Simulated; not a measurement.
# Bands by layer and vacuum level of trilayer T-CdBr2, part 4 of 4

Aim: the bands that angle-resolved photoemission would see on trilayer T-CdBr2, and the vacuum level. Spin–orbit coupling is left out of the bands unless a step names it.

DFT, LDA, plane-wave PAW, default files, scalar-relativistic (the session's first sound run).

So far, gap on the k-mesh (eV): step 2 (the crystal that the slab is cut from) 2.58.

### 5. With r²SCAN

This step: DFT, r2SCAN, plane-wave PAW, default files, scalar-relativistic.

The run is repeated with r²SCAN on the same cell, to see how much the levels hang on the functional.

Contents of input.yaml:

```yaml
crystal:
  lattice:
    - [3.8472378157, 0.0, 0.0]
    - [-1.9236189078, 3.3318056828, 0.0]
    - [0.0, 0.0, 31.3550648528]
  atoms:
    - { symbol: Br, position: [0.6666666667, 0.3333333333, 0.7367858468] }
    - { symbol: Cd, position: [0.0, 0.0, 0.6869333773] }
    - { symbol: Br, position: [0.3333333333, 0.6666666667, 0.63726099] }
    - { symbol: Br, position: [0.0, 0.0, 0.5495757047] }
    - { symbol: Cd, position: [0.6666666667, 0.3333333333, 0.5] }
    - { symbol: Br, position: [0.3333333333, 0.6666666667, 0.4504242953] }
    - { symbol: Br, position: [0.0, 0.0, 0.36273901] }
    - { symbol: Cd, position: [0.3333333333, 0.6666666667, 0.3130666227] }
    - { symbol: Br, position: [0.6666666667, 0.3333333333, 0.2632141532] }
kpoints:
  mp_grid: { grid: [12, 12, 1] }
scf:
  occupations: { method: fermi_dirac, width: 0.02 }
  n_extra_bands: 13
hamiltonian:
  xc: r2scan
  pseudopotentials: { kind: paw }
output:
  forces: true
  write_potential: true
  volumetric_format: []
  eigenstates:
    kpoints:
      - [0.33333333, 0.33333333, 0.0]
      - [0.31666667, 0.31666667, 0.0]
      - [0.3, 0.3, 0.0]
      - [0.28333333, 0.28333333, 0.0]
      - [0.26666667, 0.26666667, 0.0]
      - [0.25, 0.25, 0.0]
      # [... 40 more points ...]
      - [0.36666667, 0.26666667, 0.0]
      - [0.35, 0.3, 0.0]
    e_range: [-8.0, 6.0]
    unfold:
      supercell_matrix: [[1, 0, 0], [0, 1, 0], [0, 0, 1]]
      layers:
        axis: 3
        edges: [0.135643, 0.337903, 0.425311, 0.574689, 0.662097, 0.864356]
```

Launch:

```sh
$ dft run input.yaml --threads 2 --pin off --max-ram 6144MiB --backend cpu --events-out ev --progress --plain --runs-dir out
```

Numbers of over 12 decimals in the logs are rounded to 6 here.

What it wrote:

```text
[...]
Crystal: 9 atoms, lattice volume = 401.917 Å³
Basis set: ecut = 500 eV, 10033 PW (Γ), exchange–correlation on 120×120×960 points (64 copies of the dense FFT grid, shifted against one another)
Bands: 64, of which v1, the nominal top of the filled ones, is band 51 counted from 1 (50 counted from 0)
Symmetry: 12 space group operations
[...]
k-points: 19 of 144
[...]
SCF iter   1: F=—  HF=-41570.645020 eV  |F-HF|=—  |Δ(HF+E_count)|=         —  Δρ=3.95e-3  dr2=7.00e-2  dr2_τ=6.23e-2  ethr=1.77e-3  ⟨swp⟩=12.1  Hψ=6680  notcnv=0  defer=26
[...]
SCF iter   7: F=-41570.694939 eV  HF=-41570.694939 eV  |F-HF|=5.86e-9  |Δ(HF+E_count)|=   1.42e-7  Δρ=2.50e-6  dr2=3.02e-8  dr2_τ=7.91e-10  ethr=9.80e-11  ⟨swp⟩=23.9  Hψ=10693  notcnv=0
SCF 1 converged in 7 iterations: F = -41570.694939 eV  dr2 = 3.02e-8
[...]
SCF converged after 7 iterations
Free energy (F): -41570.694939 eV
[...]
Internal energy: -41570.694939 eV  (E = F + TS)
E sigma→0 (E₀):  -41570.694939 eV
Fermi energy:    1.955395 eV
[...]
--- Forces (eV/Å), atoms counted from 1 ---
  atom   1  Br    -0.00000000     0.00000000     0.54756048
  atom   2  Cd    -0.00000000     0.00000000     0.06329075
  atom   3  Br    -0.00000000    -0.00000000    -0.18038585
  atom   4  Br     0.00000000    -0.00000000     0.20771689
  atom   5  Cd     0.00000000    -0.00000000     0.00000000
  atom   6  Br     0.00000000     0.00000000    -0.20771689
  atom   7  Br     0.00000000     0.00000000     0.18038585
  atom   8  Cd     0.00000000    -0.00000000    -0.06329075
  atom   9  Br     0.00000000    -0.00000000    -0.54756048
  max |Σ_I F_I| component: 1.11e-16 eV/Å
--- Band table (eV; the first three rows and the last of 19) ---
  k-point 0: bands = [... 47 lower, -0.0768, -0.0768, -0.0080, -0.0080, 3.8673, 4.3723, 4.9959, 5.9823, ... 9 higher]
  k-point 1: bands = [... 47 lower, -0.2201, -0.1813, -0.0928, -0.0137, 4.1721, 4.5884, 5.0994, 6.2839, ... 9 higher]
  k-point 2: bands = [... 47 lower, -0.2897, -0.1334, -0.1189, -0.0297, 4.7844, 4.9798, 5.2119, 6.9098, ... 9 higher]
  k-point 18: bands = [... 47 lower, -0.7154, -0.6829, -0.3582, -0.3582, 5.0600, 5.1730, 5.1730, 7.7710, ... 9 higher]
```

Run time: 90 s. Hardware: 2 threads of Arm Neoverse V1, shared host; peak memory 1.7 GiB.

Numbers from this step:

- free energy: -41570.6949 eV
- Fermi energy: 1.955 eV
- gap on the k-mesh: 3.875 eV
- ionisation potential, upper face: 7.319 eV
- upper vacuum level less the lowest empty level (Kohn–Sham affinity): 3.444 eV
- ionisation potential, lower face: 7.319 eV

A(k,E), total over k along the path and E. Zero: valence-band maximum.

Ten even steps from '0' (0.0 eV⁻¹) to '9' (11.3 eV⁻¹), each cell a mean:
```
000000000220002311122333310000
000000000013331000000000000000
000111210000000000000000000000
333222223211111233332110113333
000000000011111100001222220000
000000000001110000000000000000
000000000000000000000000000000
000000000000000000000000000000
000000000000000000000000000000
000000000000000000000000000000
000000000000000000000000000000
000000000111221111000000000000
333333456789998655566655554333
543344555787778874322222233445
011344346421112345665443321100
334333442100000123222344566433
765444200000000000231000001357
222210001111111111012333333332
333333332222222223333333333333
000000000000000000000111111000
000000000000000000000000000000
000000000000000000000000000000
```
Columns: k along the path (Å⁻¹) from 0 to 2.58; rows upwards: E (eV) from -5.74 to 6.93.

Peaks of A(k,E) at the labelled points: for each region the eleven nearest the zero at most, each over 6 % of that point's highest, and the highest may be left out; weight and spread sum the levels within three half widths or 0.3 eV, so near peaks share levels. Peaks of the spectral function, the first 40 of 90 rows:

| point | weight on | E (eV) | A (1/eV) | weight near the peak | rms spread of levels (eV) |
| --- | --- | --- | --- | --- | --- |
| K | total | -3.86 | 11.34 | 3 | 0.022 |
| K | total | -2.94 | 10 | 3 | 0.06 |
| K | total | -2.58 | 12.38 | 4 | 0.103 |
| K | total | -2.26 | 12.57 | 3 | 0.013 |
| K | total | -0.98 | 8.698 | 3 | 0.123 |
| K | total | -0.7 | 8.73 | 4 | 0.139 |
| K | total | -0.36 | 8.532 | 2 | 0 |
| K | total | 5.18 | 9.262 | 3 | 0.053 |
| K | top | -3.84 | 2.264 | 0.567 | 0.003 |
| K | top | -2.94 | 1.545 | 0.432 | 0.059 |
| K | top | -2.82 | 1.319 | 1.297 | 0.157 |
| K | top | -2.58 | 3.426 | 1.006 | 0.085 |
| K | top | -2.26 | 2.393 | 0.555 | 0.011 |
| K | top | -0.96 | 1.504 | 1.001 | 0.13 |
| K | top | -0.7 | 2.768 | 1.001 | 0.13 |
| K | top | -0.36 | 1.131 | 0.24 | 0 |
| K | top | 5.18 | 2.801 | 0.71 | 0.013 |
| K | middle | -3.9 | 3.919 | 0.993 | 0.011 |
| K | middle | -2.94 | 4.511 | 1.297 | 0.052 |
| K | middle | -2.58 | 1.553 | 0.53 | 0.123 |
| K | middle | -2.26 | 4.762 | 1.187 | 0.013 |
| K | middle | -0.98 | 2.975 | 0.737 | 0.024 |
| K | middle | -0.36 | 3.624 | 0.898 | 0 |
| K | middle | 5.06 | 3.425 | 0.881 | 0.02 |
| Γ | total | -3.94 | 4.211 | 1 | 0 |
| Γ | total | -3.58 | 4.295 | 1 | 0 |
| Γ | total | -3.12 | 4.205 | 1 | 0 |
| Γ | total | -1.76 | 4.247 | 1 | 0 |
| Γ | total | -1.04 | 5.311 | 3 | 0.139 |
| Γ | total | -0.64 | 14.74 | 7 | 0.12 |
| Γ | total | -0.06 | 16.07 | 6 | 0.076 |
| Γ | total | 3.88 | 4.101 | 1 | 0 |
| Γ | total | 4.38 | 4.184 | 1 | 0 |
| Γ | total | 5 | 4.152 | 1 | 0 |
| Γ | total | 6.12 | 8.738 | 3 | 0.064 |
| Γ | top | -3.94 | 0.552 | 0.122 | 0 |
| Γ | top | -3.58 | 1.267 | 0.306 | 0 |
| Γ | top | -3.12 | 1.028 | 0.245 | 0 |
| Γ | top | -1.76 | 0.89 | 0.211 | 0 |
| Γ | top | -1.04 | 1.296 | 0.403 | 0.136 |

The planar mean, electrostatic potential oscillates, so the rows of the table below give means over windows of 1 Å about each position, cut where the curve ends. Its maxima inside the range that stand out by 2 % of the span (Å: eV): 9.1: -1.46, 10.5: -1.60, 12.8: 6.15, 15.0: -1.59, 16.3: -1.59, 18.6: 6.15, 20.9: -1.60, 22.2: -1.46. Its minima: 8.4: -6.95, 9.8: -3.55, 11.4: -7.05, 14.2: -7.02, 15.7: -3.57, 17.1: -7.02, 20.0: -7.05, 21.6: -3.55, 23.0: -6.95.

From the valence-band maximum. Planar mean, electrostatic potential against z; means over each step:

| z (Å) | planar mean, electrostatic potential (eV) |
| --- | --- |
| 0 | 7.32 |
| 1 | 7.32 |
| 2 | 7.32 |
| 3 | 7.32 |
| 4 | 7.32 |
| 5 | 7.32 |
| 6 | 7.27 |
| 7 | 6.10 |
| 8 | -3.83 |
| 9 | -2.95 |
| 10 | -2.85 |
| 11 | -4.77 |
| 12 | 0.358 |
| 13 | 4.98 |
| 14 | -4.95 |
| 15 | -2.69 |
| 16 | -2.69 |
| 17 | -5.35 |
| 18 | 2.03 |
| 19 | 4.07 |
| 20 | -5.51 |
| 21 | -2.51 |
| 22 | -2.48 |
| 23 | -5.49 |
| 24 | 3.63 |
| 25 | 7.17 |
| 26 | 7.31 |
| 27 | 7.32 |
| 28 | 7.32 |
| 29 | 7.32 |
| 30 | 7.32 |
| 31 | 7.32 |

Levels are drawn here with a half width of 0.08 eV, so heights of A(k,E) don't compare between steps with other widths.

Side by side:

```csv
quantity,this run,base run,difference
"ionisation potential, upper face (eV)",7.3193,7.1136,0.206
upper vacuum level less the lowest empty level (Kohn–Sham affinity) (eV),3.444,4.2267,-0.783
gap on the k-mesh (eV),3.8753,2.8869,0.988
```

The two runs differ clearly in the gap on the k-mesh: 3.88 eV against 2.89 eV.

### 6. Summary of results

| Quantity | Value |
| --- | --- |
| ionisation potential | 7.11 eV |
| electron affinity (Kohn–Sham) | 4.23 eV |
| Cd 4d centre of the filled part above −10 eV, from the plotted curve, middle | -6.76 eV |

What this shows: The valence top of trilayer T-CdBr2 lies 7.11 eV below the vacuum and the lowest empty level 4.23 eV. The gap on the path is direct at Γ. The scalar-relativistic gap is 0.30 eV wider than in the crystal as given, the usual direction, since the bands that disperse along the stacking narrow in few sheets; relaxation of the sheet may add to it. At 21.2 eV the valence spectrum has its highest listed peaks within 10.8 eV at 0.4 eV (Br 4p), 1.7 eV (Br 4p), 3.0 eV (Br 4p), 3.9 eV (Br 4p) and 7.0 eV (Cd 4d). At 1486.7 eV the valence spectrum has its highest listed peak within 13 eV at 6.9 eV (Cd 4d). The shell named is the one with most of the intensity, cross sections included, not always the one with most states there. In the main run, from 1486.7 eV towards hard X-rays the Br 4s share grows by 31 points, as its cross section falls more slowly with photon energy than those of the shells it gains on. With r²SCAN, the ionisation potential moves from 7.11 to 7.32 eV. The structure comes from a computed Materials Project entry, not from a measurement. Semilocal functionals put filled localised shells such as Cd 4d too near the top of the filled states. Spin–orbit coupling is left out, which matters for the heavy atoms here. The affinity uses the Kohn–Sham gap, which is too small, so the true affinity is lower and the true ionisation potential usually higher.

[Logs are printed without paths, hosts, clocks, repeated set-up lines and the standing remarks that a program may print on its own settings, such as how far it seeks lower states.]

[Hosts, paths, dates, database ids (printed as entryN), source tags and the programs' standing remarks are cut or masked in the printed files.]

[Maps of the electrostatic potential energy from the program leave out the sawtooth potential of an applied field or a dipole correction, so their vacuum need not be flat; work functions include it.]
